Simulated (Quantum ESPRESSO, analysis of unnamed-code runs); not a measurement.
## Vibrations at H_i in YPO4 (I4_1/amd) from displaced atoms (Quantum ESPRESSO)

Aim: the highest vibrational modes at H_i in YPO4 (I4_1/amd), charge +1, from forces under small displacements. Model: a cell of 48 host atoms with 1 H put in.

Calculated with Quantum ESPRESSO 7.5; Quantum ESPRESSO plane-wave DFT, LDA, GBRV 1.5 LDA potentials; relaxation and finite-displacement force constants of a defect supercell.

## 1. The starting structure

The cell holds 49 atoms: 8 Y, 8 P, 32 O and 1 H. Cell: a = 9.057 Å, b = 9.057 Å, c = 9.639 Å, α = 57.8°, β = 57.8°, γ = 64.3°. It derives from YPO4. Nearest the centre at fractional (0.839, 0.286, 0.911): H49 at 0.14 Å, O35 at 1.78 Å, O40 at 1.93 Å, O28 at 1.94 Å, O17 at 2.03 Å, Y1 at 2.32 Å, Y8 at 2.38 Å, O31 at 2.73 Å. The cell carries charge +1.

The host's cell was relaxed beforehand at this level; the supercell's shortest repeat is 9.1 Å, and it is sampled at the zone centre.

## 2. Relaxation

Harmonic modes want a structure without forces; the start is slightly displaced and has no symmetry.

File pw.in:

```
&CONTROL
  calculation = 'relax'
  prefix = 'pwscf'
  outdir = './tmp'
  pseudo_dir = './pseudo'
  tprnfor = .true.
  disk_io = 'low'
  nstep = 90
  forc_conv_thr = 0.00047
  etot_conv_thr = 0.0001
/
&SYSTEM
  ibrav = 0
  nat = 49
  ntyp = 4
  ecutwfc = 45
  ecutrho = 360
  nbnd = 168
  occupations = 'smearing'
  smearing = 'fd'
  degauss = 0.00073499
  tot_charge = 1
  nosym = .true.
/
&ELECTRONS
  conv_thr = 5d-08
  electron_maxstep = 100
  mixing_beta = 0.5
/
&IONS
  ion_dynamics = 'bfgs'
/
ATOMIC_SPECIES
Y     88.9058 y_lda_v1.4.uspp.F.UPF
P     30.9738 p_lda_v1.5.uspp.F.UPF
O     15.9990 o_lda_v1.2.uspp.F.UPF
H      1.0080 h_lda_v1.4.uspp.F.UPF
CELL_PARAMETERS angstrom
   0.0000000000    6.8156076195    5.9639785735
   6.8156076195    0.0000000000    5.9639785735
   6.8156076195    6.8156076195    0.0000000000
ATOMIC_POSITIONS angstrom
Y      0.0000922615    0.0224059153   -0.0205603392
Y      3.3944449322    3.4009837480    2.9671145884
Y      6.8165097736    6.8357108482    5.9565954757
Y     10.2141043058   10.2307590600    8.9513211654
Y     10.2249926430    6.8016505988    4.4725451528
Y      6.8260371674    3.3876405916    7.4481089805
Y      3.3792854687    6.7962645534    4.4453579046
Y      6.7979757847   10.1283529432    7.4753180438
P      6.8179588858    3.4049998456    4.4352325345
P     10.2153310358    6.8148801053    7.4566728517
P      6.7926555830   10.2162451301    4.4583061440
P      3.3956712512    6.8315210989    7.4428601968
P      3.4073159842    3.4210696578   -0.0087540065
P      6.8139320903    6.8172645817    2.9829460134
P      3.3894279724    3.4089459132    5.9843609248
P      6.7924004493    6.8284983598    8.9477581707
O      6.7674973400    5.7636095777    2.0775097785
O     10.2054220957    9.0224998899    5.0109799306
O      6.8127758876    5.6238219907    7.9833211139
O      3.4178125232    9.0429599854    4.9921946531
O     11.4284877912    6.8086580059    6.4952332564
O      1.1842213649    3.3991142858    3.5083920039
O      4.6233145506    6.8327859496    6.4734713134
O      8.0057172668   10.2331149806    9.4454272203
O      5.6066307888    3.4063445059    3.5301901682
O      9.0317232050    6.8106994182    6.4877955919
O     12.4254330252   10.2462643703    9.4688931429
O      2.1829984978    6.8420517996    6.4842664469
O     10.2204521659    4.5931220854    5.0021567649
O      6.8089539012    8.0351288190    2.0301366277
O      3.4074416556    4.6198588079    4.9972315436
O      6.8313895149    8.0175559089    7.9930696090
O      9.0020187478    3.4130040105    6.9003044984
O      5.5830484026    6.8110404664    3.9301393593
O      9.0336861062   10.3917681763    6.8632483215
O      5.6042191829    6.8186886787    9.9150120463
O      3.4051577188    1.1989403278    2.4631805743
O      6.8234062341    4.5943279551    5.4334451970
O     10.2239407320    8.0018196330    8.4205197900
O      6.7512608837   11.4983457152    5.4490888602
O      6.8169472168    2.1969091017    5.4328537694
O      3.3778376154    5.5966072247    2.4580862270
O      6.7836791139    9.0340812743    5.4084414696
O     10.2347625068   12.4165035008    8.4283070698
O      8.0196011704    6.7925550954    3.9623755046
O      4.6314586999    3.4068167362    6.9215188161
O      8.0152388978    6.8009803347    9.9240956483
O      4.6016897136   10.2226435731    6.9137281141
H      8.1080417152   11.8314839478    6.8037560937
K_POINTS gamma
```

On the command line:

```sh
> OMP_NUM_THREADS=1 mpirun -n 4 pw.x -in pw.in > pw.out
```

The log of the run:

```text
[shortened: banners, details of potentials and solvers, and blank lines are left out]
     gamma-point specific algorithms are used
     one sub-group per band group will be used
     scalapack distributed-memory algorithm (size of sub-group:  2*  2 procs)
     bravais-lattice index     =            0
     lattice parameter (alat)  =      17.1144  a.u.
     unit-cell volume          =    3739.1409 (a.u.)^3
     number of atoms/cell      =           49
     number of atomic types    =            4
     number of electrons       =       320.00
     number of Kohn-Sham states=          168
     kinetic-energy cutoff     =      45.0000  Ry
     charge density cutoff     =     360.0000  Ry
     scf convergence threshold =      5.0E-08
     mixing beta               =       0.5000
     number of iterations used =            8  plain     mixing
     energy convergence thresh.=      1.0E-04
     force convergence thresh. =      4.7E-04
     Exchange-correlation=  SLA  PZ   NOGX NOGC
                           (   1   1   0   0   0   0   0)
     nstep                     =           90
     crystal axes: (cart. coord. in units of alat)
               a(1) = (   0.000000   0.752559   0.658525 )
               a(2) = (   0.752559   0.000000   0.658525 )
               a(3) = (   0.752559   0.752559   0.000000 )
     PseudoPot. # 1 for Y  read from file:
     y_lda_v1.4.uspp.F.UPF
     Pseudo is Ultrasoft + core correction, Zval = 11.0
[...]
PseudoPot. # 2 for P  read from file:
     p_lda_v1.5.uspp.F.UPF
     Pseudo is Ultrasoft + core correction, Zval =  5.0
[...]
PseudoPot. # 3 for O  read from file:
     o_lda_v1.2.uspp.F.UPF
     Pseudo is Ultrasoft + core correction, Zval =  6.0
[...]
PseudoPot. # 4 for H  read from file:
     h_lda_v1.4.uspp.F.UPF
     Pseudo is Ultrasoft, Zval =  1.0
     atomic species   valence    mass     pseudopotential
     Y                11.00    88.90580     Y ( 1.00)
     P                 5.00    30.97380     P ( 1.00)
     O                 6.00    15.99900     O ( 1.00)
     H                 1.00     1.00800     H ( 1.00)
     No symmetry found
     site n.     atom                  positions (alat units)
         1        Y      tau(   1) = (   0.0000102   0.0024740  -0.0022702  )
         2        Y      tau(   2) = (   0.3748045   0.3755265   0.3276199  )
         3        Y      tau(   3) = (   0.7526587   0.7547788   0.6577095  )
         4        Y      tau(   4) = (   1.1278110   1.1296499   0.9883782  )
[...]
number of k points=     1  Fermi-Dirac smearing, width (Ry)=  0.0007
                       cart. coord. in units 2pi/alat
        k(    1) = (   0.0000000   0.0000000   0.0000000), wk =   2.0000000
     Dense  grid:   215709 G-vectors     FFT dimensions: ( 108, 108, 120)
     Smooth grid:    76173 G-vectors     FFT dimensions: (  75,  75,  80)
     Check: negative core charge=   -0.000002
     starting charge     320.9686, renormalised to     320.0000
     Self-consistent Calculation
     iteration #  1     ecut=    45.00 Ry     beta= 0.50
     total energy              =   -1903.83364517 Ry
     estimated scf accuracy    <      12.89586508 Ry
     iteration #  2     ecut=    45.00 Ry     beta= 0.50
     total energy              =   -1907.97761028 Ry
     estimated scf accuracy    <       1.92931772 Ry
     iteration #  3     ecut=    45.00 Ry     beta= 0.50
     total energy              =   -1908.15083475 Ry
     estimated scf accuracy    <       0.24937017 Ry
[...]
[... 265 further cycles ...]
[...]
estimated scf accuracy    <       0.00000010 Ry
     iteration #  4     ecut=    45.00 Ry     beta= 0.50
     total energy              =   -1908.49294522 Ry
     estimated scf accuracy    <       0.00000001 Ry
     iteration #  5     ecut=    45.00 Ry     beta= 0.50
     total energy              =   -1908.49294518 Ry
     estimated scf accuracy    <          1.6E-09 Ry
     iteration #  6     ecut=    45.00 Ry     beta= 0.50
     End of self-consistent calculation
          k = 0.0000 0.0000 0.0000 (  9537 PWs)   bands (ev):
   -32.5380 -32.4521 -32.4309 -32.4015 -32.3678 -32.3007 -32.2817 -32.2172
   -14.5361 -14.1501 -14.0642 -13.9838 -13.7402 -13.5069 -13.3801 -13.3513
   -13.2984 -13.2794 -13.1903 -13.1791 -13.0592 -13.0460 -13.0161 -12.9849
   -12.9759 -12.9333 -12.8550 -12.7721 -12.7221 -12.6384 -12.6314 -12.6139
[...]
the Fermi energy is     8.1281 ev
!    total energy              =   -1908.49294518 Ry
     estimated scf accuracy    <          1.5E-10 Ry
     smearing contrib. (-TS)   =       0.00000000 Ry
     internal energy E=F+TS    =   -1908.49294518 Ry
     The total energy is F=E-TS. E is the sum of the following terms:
     one-electron contribution =    -448.44511559 Ry
     hartree contribution      =     409.84049128 Ry
     xc contribution           =    -502.26642228 Ry
     ewald contribution        =   -1367.62189859 Ry
     convergence has been achieved in   6 iterations
     Forces acting on atoms (cartesian axes, Ry/au):
     atom    1 type  1   force =    -0.00004705   -0.00003557    0.00019572
     atom    2 type  1   force =     0.00009071    0.00004416    0.00018494
     atom    3 type  1   force =     0.00012421    0.00020449    0.00009984
     atom    4 type  1   force =     0.00030416   -0.00033043   -0.00003039
[...]
Total force =     0.002239     Total SCF correction =     0.000029
     Energy error            =      9.4E-06 Ry
     Gradient error          =      7.8E-04 Ry/Bohr
     number of scf cycles    =  38
     number of bfgs steps    =  36
     energy             old  =   -1908.4929357554 Ry
     energy             new  =   -1908.4929451796 Ry
     CASE: energy            _new < energy            _old
     new trust radius        =       0.0021314593 bohr
     new conv_thr            =       0.0000000005 Ry
ATOMIC_POSITIONS (angstrom)
Y               -0.0614890279        0.0104200952       -0.0055059421
Y                3.3664796637        3.4233434243        2.9543437715
Y                6.7906498607        6.8054712578        5.9545686441
Y               10.2199769416       10.2348692194        9.0027754271
[...]
Check: negative core charge=   -0.000002
     Self-consistent Calculation
     iteration #  1     ecut=    45.00 Ry     beta= 0.50
     total energy              =   -1908.49295152 Ry
     estimated scf accuracy    <       0.00000531 Ry
     iteration #  2     ecut=    45.00 Ry     beta= 0.50
     total energy              =   -1908.49295179 Ry
     estimated scf accuracy    <       0.00000066 Ry
     iteration #  3     ecut=    45.00 Ry     beta= 0.50
     total energy              =   -1908.49295189 Ry
     estimated scf accuracy    <       0.00000007 Ry
     iteration #  4     ecut=    45.00 Ry     beta= 0.50
     total energy              =   -1908.49295192 Ry
     estimated scf accuracy    <          9.6E-09 Ry
     iteration #  5     ecut=    45.00 Ry     beta= 0.50
     total energy              =   -1908.49295192 Ry
     estimated scf accuracy    <          1.1E-09 Ry
     iteration #  6     ecut=    45.00 Ry     beta= 0.50
     End of self-consistent calculation
          k = 0.0000 0.0000 0.0000 (  9537 PWs)   bands (ev):
   -32.5373 -32.4524 -32.4309 -32.4010 -32.3675 -32.3020 -32.2820 -32.2177
   -14.5361 -14.1501 -14.0641 -13.9838 -13.7405 -13.5071 -13.3798 -13.3514
   -13.2987 -13.2792 -13.1903 -13.1792 -13.0592 -13.0462 -13.0162 -12.9847
   -12.9757 -12.9335 -12.8552 -12.7719 -12.7222 -12.6384 -12.6316 -12.6137
[...]
the Fermi energy is     8.1280 ev
!    total energy              =   -1908.49295192 Ry
     estimated scf accuracy    <          8.7E-11 Ry
     smearing contrib. (-TS)   =       0.00000000 Ry
     internal energy E=F+TS    =   -1908.49295192 Ry
     The total energy is F=E-TS. E is the sum of the following terms:
     one-electron contribution =    -448.43582550 Ry
     hartree contribution      =     409.83564074 Ry
     xc contribution           =    -502.26625913 Ry
     ewald contribution        =   -1367.62650803 Ry
     convergence has been achieved in   6 iterations
     Forces acting on atoms (cartesian axes, Ry/au):
     atom    1 type  1   force =     0.00002156   -0.00014226   -0.00023067
     atom    2 type  1   force =     0.00012773   -0.00008216    0.00019385
     atom    3 type  1   force =     0.00018751    0.00019418    0.00039632
     atom    4 type  1   force =     0.00015861   -0.00029106   -0.00019529
[...]
Total force =     0.002023     Total SCF correction =     0.000021
     Energy error            =      6.7E-06 Ry
     Gradient error          =      4.2E-04 Ry/Bohr
     bfgs converged in  39 scf cycles and  37 bfgs steps
     (criteria: energy <  1.0E-04 Ry, force <  4.7E-04 Ry/Bohr)
     End of BFGS Geometry Optimization
     Final energy             =   -1908.4929519226 Ry
Begin final coordinates
ATOMIC_POSITIONS (angstrom)
Y               -0.0614890279        0.0104200952       -0.0055059421
Y                3.3664796637        3.4233434243        2.9543437715
Y                6.7906498607        6.8054712578        5.9545686441
Y               10.2199769416       10.2348692194        9.0027754271
[...]
End final coordinates
   JOB DONE.
```

The job ended after 12 min (4 MPI ranks of Arm Neoverse V2, shared host; peak memory 1.2 GiB; 50 min of CPU time).

Relaxation path (22 of 39):

| step | energy less that of the first step (eV) |
| --- | --- |
| 0 | 0.0000 |
| 2 | -1.5264 |
| 4 | -2.3276 |
| 5 | -2.7323 |
| 7 | -2.6724 |
| 9 | -3.5530 |
| 11 | -3.8415 |
| 13 | -3.9461 |
| 14 | -3.9707 |
| 16 | -4.0107 |
| 18 | -4.0320 |
| 20 | -4.0450 |
| 22 | -4.0554 |
| 24 | -4.0638 |
| 25 | -4.0671 |
| 27 | -4.0736 |
| 29 | -4.0776 |
| 31 | -4.0799 |
| 33 | -4.0811 |
| 34 | -4.0815 |
| 36 | -4.0819 |
| 38 | -4.0821 |

The atoms that moved most (Å):

| atom | dx | dy | dz | length |
| --- | --- | --- | --- | --- |
| H49 | 0.802 | -0.108 | -0.078 | 0.813 |
| O28 | 0.015 | -0.357 | 0.050 | 0.360 |
| O35 | -0.019 | 0.278 | -0.037 | 0.281 |
| O31 | 0.188 | 0.029 | -0.064 | 0.200 |
| O17 | -0.021 | -0.164 | -0.061 | 0.176 |
| P15 | 0.100 | 0.072 | -0.086 | 0.151 |
| O18 | -0.126 | 0.040 | 0.040 | 0.139 |
| O37 | -0.131 | -0.007 | -0.044 | 0.138 |

First to last step the energy falls by 4.082 eV; the largest move, 0.81 Å, is that of H49.

## 3. Displaced atoms

Forces at +u and −u give one row of force constants by a central difference; the threshold is tighter, since small differences of forces are read.

4 atoms, the light atom and those nearest to it (P15, O28, O35 and H49) are moved by ±0.015 Å along x, y and z, one at a time: 24 runs. The first:

File pw.in:

```
&CONTROL
  calculation = 'scf'
  prefix = 'pwscf'
  outdir = './tmp'
  pseudo_dir = './pseudo'
  tprnfor = .true.
  disk_io = 'low'
/
&SYSTEM
  ibrav = 0
  nat = 49
  ntyp = 4
  ecutwfc = 45
  ecutrho = 360
  nbnd = 168
  occupations = 'smearing'
  smearing = 'fd'
  degauss = 0.00073499
  tot_charge = 1
  nosym = .true.
/
&ELECTRONS
  conv_thr = 1d-09
  electron_maxstep = 100
  mixing_beta = 0.5
  startingpot = 'file'
  startingwfc = 'file'
/
ATOMIC_SPECIES
Y     88.9058 y_lda_v1.4.uspp.F.UPF
P     30.9738 p_lda_v1.5.uspp.F.UPF
O     15.9990 o_lda_v1.2.uspp.F.UPF
H      1.0080 h_lda_v1.4.uspp.F.UPF
CELL_PARAMETERS angstrom
   0.0000000000    6.8156076195    5.9639785735
   6.8156076195    0.0000000000    5.9639785735
   6.8156076195    6.8156076195    0.0000000000
ATOMIC_POSITIONS angstrom
Y     -0.0614890279    0.0104200952   -0.0055059421
Y      3.3664796637    3.4233434244    2.9543437715
[... 14 atom lines left out ...]
O      6.7461726218    5.5999508037    2.0168619978
[... 10 atom lines left out ...]
O      2.1978180246    6.4855293706    6.5338703012
[... 6 atom lines left out ...]
O      9.0144510812   10.6700807214    6.8264350329
[... 4 atom lines left out ...]
O      6.7428810150   11.4283580087    5.4517798468
[... 8 atom lines left out ...]
H      8.9100043475   11.7230062442    6.7256423039
K_POINTS gamma
```

The log of the run:

```text
[shortened: banners, details of potentials and solvers, and blank lines are left out]
[banner, memory and clock lines left out]
     gamma-point specific algorithms are used
     one sub-group per band group will be used
     bravais-lattice index     =            0
     lattice parameter (alat)  =      17.1144  a.u.
     unit-cell volume          =    3739.1409 (a.u.)^3
     number of atoms/cell      =           49
     number of atomic types    =            4
     number of electrons       =       320.00
     number of Kohn-Sham states=          168
     kinetic-energy cutoff     =      45.0000  Ry
     charge density cutoff     =     360.0000  Ry
     scf convergence threshold =      1.0E-09
     mixing beta               =       0.5000
     number of iterations used =            8  plain     mixing
     Exchange-correlation=  SLA  PZ   NOGX NOGC
                           (   1   1   0   0   0   0   0)
     crystal axes: (cart. coord. in units of alat)
[...]
Check: negative core charge=   -0.000002
     The initial density is read from file :
     ./tmp/pwscf.save/charge-density
     Self-consistent Calculation
     iteration #  1     ecut=    45.00 Ry     beta= 0.50
     total energy              =   -1908.49165390 Ry
     estimated scf accuracy    <       0.00304497 Ry
     iteration #  2     ecut=    45.00 Ry     beta= 0.50
[...]
total energy              =   -1908.49254448 Ry
     estimated scf accuracy    <          3.8E-09 Ry
     iteration #  9     ecut=    45.00 Ry     beta= 0.50
[...]
k = 0.0000 0.0000 0.0000 (  9537 PWs)   bands (ev):
   -32.5415 -32.4509 -32.4227 -32.4021 -32.3652 -32.3133 -32.2819 -32.2183
[...]
the Fermi energy is     8.1239 ev
!    total energy              =   -1908.49254448 Ry
     estimated scf accuracy    <          8.4E-11 Ry
[...]
convergence has been achieved in   9 iterations
     Forces acting on atoms (cartesian axes, Ry/au):
     atom    1 type  1   force =     0.00037805   -0.00078966   -0.00018612
[...]
Total force =     0.036067     Total SCF correction =     0.000025
```

Elapsed: 23 s, on 4 MPI ranks; peak memory 1.3 GiB; 90 s of CPU time.

Force on H49 when it is itself moved (eV/Å):

| move | Fx | Fy | Fz |
| --- | --- | --- | --- |
| −x | 0.0863 | -0.0528 | -0.0027 |
| +x | -0.0909 | 0.0320 | 0.0242 |
| −y | -0.0485 | 0.3118 | -0.0062 |
| +y | 0.0367 | -0.2804 | 0.0215 |
| −z | -0.0161 | -0.0243 | 0.0740 |
| +z | 0.0108 | 0.0030 | -0.0517 |

The 24 runs took 8.6 min together.

## 4. The modes

The force constants among the moved atoms are symmetrised, corrected on the diagonal by the sum over all atoms, weighted by the masses and diagonalised.

Frequencies (cm⁻¹): 323, 352, 366, 414, 464, 749, 798, 810, 842, 1006, 1309, 2425.

The highest, neighbours within 1.3 cm⁻¹ together:

| mode (cm⁻¹) | modes | mostly on | share |
| --- | --- | --- | --- |
| 2425 | 1 | H49 | 0.93 |
| 1309 | 1 | H49 | 0.92 |
| 1006 | 1 | H49 | 0.90 |
| 842 | 1 | P15 | 0.73 |
| 810 | 1 | P15 | 0.70 |
| 798 | 1 | O28 | 0.86 |
| 749 | 1 | P15 | 0.85 |
| 464 | 1 | P15 and 2 O | 0.98 |

With one mass changed (modes that lie mostly on that atom and can be followed):

| atom | new mass (u) | mode (cm⁻¹) | with the new mass (cm⁻¹) | old over new |
| --- | --- | --- | --- | --- |
| H49 | 2.014 | 2425 | 1775 | 1.366 |
| H49 | 2.014 | 1308 | 973 | 1.345 |

## 5. Outcome

| Item | Value |
| --- | --- |
| atoms displaced | 4 |
| highest modes | 2425, 1309, 1006, 842 cm⁻¹ |
| highest mode lies on | H49, share 0.93 |

The highest mode lies at 2425 cm⁻¹, with a share of 0.93 on H49. In the relaxed cell the nearest neighbours of H49 are O35 at 1.06 Å, O28 at 1.59 Å and P15 at 2.16 Å. A mass of 2.01 u on H49 moves the 2425 cm⁻¹ mode to 1775 cm⁻¹, a ratio of 1.366 against 1.414 for the atom alone on a fixed wall. The host's spectrum isn't part of this session; modes inside it are discrete here only because the other atoms are held. The runs told in this session's steps took 21 min of wall time together, on 4 MPI ranks. Limits: harmonic modes at zero temperature, one cell at the zone centre, and LDA's own bond lengths, which move frequencies by a few per cent; hydrogen in a bridge or a short hydrogen bond is strongly anharmonic, and modes on the outer displaced atoms depend on the cut.

[Logs are printed without paths, hosts, clocks, repeated set-up lines and the standing remarks that a program may print on its own settings, such as how far it seeks lower states.]

[Hosts, paths, dates, database ids (printed as entryN), source tags and the programs' standing remarks are cut or masked in the printed files.]
